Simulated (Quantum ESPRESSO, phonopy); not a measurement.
## ZrB2: B_T against temperature, fitted and tested on a withheld row

System: ZrB2, 1 Zr and 2 B in the cell, space group P6/mmm. Cell as run: a = 3.156, b = 3.156, c = 3.505 Å, angles 90.0, 90.0, 120.0°, 3 atoms. From the study “Grüneisen parameters and expansion of ZrB2 (P6/mmm)”.

Method: DFT PBEsol, scalar-relativistic, plane waves, GBRV ultrasoft pseudopotentials (Quantum ESPRESSO 7.5). Settings shared by all rows: cutoff 40 Ry. The q-mesh is coarse, and the expansion can converge slowly with it.

Phonopy-qha, vinet fit of F(V) at each temperature; no electronic free energy.

Results; the value marked ? is withheld:

```
temperature (K)  B_T (GPa)
            100     244.34
            150     243.93
            200     243.31
            250     242.55
            300     241.68
            350     240.74
            400     239.75
            450     238.73
            500     237.68
            550     236.62
            600     235.54
            650          ?
            700     233.35
            750     232.25
            800     231.14
            850     230.02
            900     228.89
            950     227.76
           1000     226.63
           1050     225.49
           1100     224.35
           1150     223.20
           1200     222.05
           1250     220.90
```

Q: Fit the rows given and predict the B_T at temperature = 650 K.

**Law.** Once most modes are excited, both the growth of the volume and the vibrations' own part of the curvature go almost in proportion to T, so B_T is close to a straight line. Only rows from 300 K up are used. In symbols, B_T = c0 + c1 τ, τ = T/100 K, with B_T in GPa.

**Fit.** Least squares on 19 rows: the means are 7.81579 for τ and 231.409 for the value; the sums about the means are Sxx = 164.605 and Sxy = -362.474. So c1 = Sxy/Sxx = -2.2021 and c0 = 231.409 − c1 × 7.81579 = 248.62.

```
temperature (K)     τ  computed      fit  computed − fit
            300     3    241.68  242.014          -0.334
            350   3.5    240.74  240.913          -0.173
            400     4    239.75  239.812          -0.062
            450   4.5    238.73  238.711           0.019
            500     5    237.68  237.609           0.071
            550   5.5    236.62  236.508           0.112
            600     6    235.54  235.407           0.133
            700     7    233.35  233.205           0.145
            750   7.5    232.25  232.104           0.146
            800     8    231.14  231.003           0.137
            850   8.5    230.02  229.902           0.118
            900     9    228.89  228.801           0.089
            950   9.5    227.76  227.700           0.060
           1000    10    226.63  226.599           0.031
           1050  10.5    225.49  225.498          -0.008
           1100    11    224.35  224.397          -0.047
           1150  11.5    223.20  223.296          -0.096
           1200    12    222.05  222.195          -0.145
           1250  12.5    220.90  221.094          -0.194
```

The modulus falls by 2.2 GPa for each 100 K, 0.91 % of its value at 300 K.

**Prediction.** At temperature = 650 K, τ = 6.5, so the law predicts 234.306 GPa. The computed value is 234.45 GPa, 0.144 above the prediction (0.1 % of it). The row lies between fitted rows, so this is an interpolation. The miss is about equal to the rms residual of the fit, 0.133.

Measured cost of this study's runs, whether or not they are used above (Quantum ESPRESSO's pw.x, PBEsol, ZrB2, cutoff 40 Ry), on shared hosts:

| run | atoms | k-mesh | supercell | hardware | runs | wall time |
| --- | --- | --- | --- | --- | --- | --- |
| SCF | 3 | 6×6×6 | – | 8 MPI ranks of Arm Neoverse V1 | 1 | 1.8 s |
| cell relaxation | 3 | 15×15×10 | – | 8 MPI ranks of Arm Neoverse V1 | 1 | 22 s |
| SCF | 3 | 16×16×10 | – | 8 MPI ranks of Arm Neoverse V1 | 6 | 5.4 to 6 s each |
| SCF | 24 in the unit cell | 6×6×5 | 2×2×2 | 4 MPI ranks of Arm Neoverse V1 | 7 | 7.1 to 13 min each |
| cell relaxation | 3 | 16×16×10 | – | 8 MPI ranks of Arm Neoverse V1 | 5 | 18 to 19 s each |

[Logs are printed without paths, hosts, clocks, repeated set-up lines and the standing remarks that a program may print on its own settings, such as how far it seeks lower states.]

[Hosts, paths, dates, database ids (printed as entryN), source tags and the programs' standing remarks are cut or masked in the printed files.]

[A step with changed settings may run another functional than the one named; its input shows which.]

[Pressures of single members of a volume series are the stress at the run's cutoff; with an incomplete basis they can lie off −dE/dV of the same runs, and they are not shown converged.]
